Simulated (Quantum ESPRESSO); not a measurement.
# Hf: vibrational entropy S against temperature, fitted and tested on a withheld row

This is not the structure that Hf takes at ambient pressure and room temperature (hexagonal, No. 194); it is a model or a phase of other conditions.

System: Hf, 1 Hf in the cell, space group Fm-3m. Cell as run: a = 3.069, b = 3.069, c = 3.069 Å, angles 60.0, 60.0, 60.0°, 1 atoms. From the study “Hf (Fm-3m): interpolated phonons against the q mesh”.

Method: DFT LDA, scalar-relativistic, plane waves, PseudoDojo norm-conserving pseudopotentials (Quantum ESPRESSO 7.5). Settings shared by all rows: cutoff 58 Ry, 12×12×12 k-mesh, Marzari-Vanderbilt occupations, smearing width 0.02 Ry, 4×4×4 q-mesh, acoustic sum rule “simple”, DOS mesh 18×18×18. The two densest meshes still part, so the bands between solved points are not converged. Each mesh is exact only on its own points: even meshes hold the zone-boundary points at one half, odd ones interpolate them. These are harmonic frequencies at zero temperature: anharmonic shifts and linewidths and thermal expansion are left out. Spin-orbit coupling is left out, which can matter for the heavy elements here.

Harmonic thermodynamic functions per atom, summed over the density of states scaled to three modes an atom; melting is ignored.

The table, with one value held back:

| temperature (K) | vibrational entropy S (J/mol-atom/K) |
| --- | --- |
| 0 | 0.00 |
| 50 | 9.19 |
| 100 | 22.39 |
| 200 | 38.47 |
| 300 | 48.36 |
| 400 | ? |
| 500 | 60.98 |
| 600 | 65.51 |
| 700 | 69.34 |
| 800 | 72.66 |
| 900 | 75.59 |
| 1000 | 78.22 |

Fit the rows given and predict the vibrational entropy S at temperature = 400 K.

**Law.** At high temperature the harmonic entropy is S = 3R [ln(T/θ₀) + 1] + b/T², with kθ₀ the geometric mean of ħω, so S − 3R ln T is a straight line in 1/T² (3R = 24.943 J/(mol K), T in K). Only rows from 300 K up are used. In symbols, S − 3R ln T = c0 + c1 (10⁴/T²), with vibrational entropy S in J/mol-atom/K.

**Fit.** Least squares on 7 rows: the means are 0.0338953 for 10⁴/T² and -94.0439 for S − 3R ln T; the sums about the means are Sxx = 0.00758787 and Sxy = 0.0130351. So c1 = Sxy/Sxx = 1.7179 and c0 = -94.0439 − c1 × 0.0338953 = -94.1021.

```csv
temperature (K),10⁴/T²,S − 3R ln T,computed,fit,computed − fit
300,0.11111,-93.9117,48.36,48.361,-0.001
500,0.04,-94.0335,60.98,60.980,0.000
600,0.027778,-94.0512,65.51,65.507,0.003
700,0.020408,-94.0662,69.34,69.339,0.001
800,0.015625,-94.0769,72.66,72.662,-0.002
900,0.012346,-94.0849,75.59,75.594,-0.004
1000,0.01,-94.0829,78.22,78.218,0.002
```

The intercept is 3R (1 − ln θ₀), so θ₀ = exp(1 − c0/3R) = 118 K, or 82.2 cm⁻¹.

**Prediction.** At temperature = 400 K, 10⁴/T² = 0.0625, the fit gives S − 3R ln T = -93.9947, so the law predicts 55.453 J/mol-atom/K. The computed value is 55.45 J/mol-atom/K, within one unit of its last digit of the prediction. The row lies between fitted rows, so this is an interpolation.

Measured cost of this study's runs, whether or not they are used above (LDA, Hf, 1 atom, k-mesh 12×12×12, cutoff 58 Ry), on shared hosts:

| program | run | q-mesh | hardware | wall time |
| --- | --- | --- | --- | --- |
| Quantum ESPRESSO's pw.x | SCF | – | 4 MPI ranks of Arm Neoverse V2 | 3.4 s |
| Quantum ESPRESSO's ph.x | phonons by linear response | 4×4×4 | 4 MPI ranks of Arm Neoverse V2 | 16 min |
| Quantum ESPRESSO's matdyn.x | phonon density of states | 4×4×4 | 1 thread of Arm Neoverse V2 | 1 s |

Each time is that of one step. Some steps read the files of earlier runs, which need not all be listed here.

[Host names and launcher messages were left out of these logs when they were recorded.]

[Logs are printed without paths, hosts, clocks, repeated set-up lines and the standing remarks that a program may print on its own settings, such as how far it seeks lower states.]

[Hosts, paths, dates, database ids (printed as entryN), source tags and the programs' standing remarks are cut or masked in the printed files.]
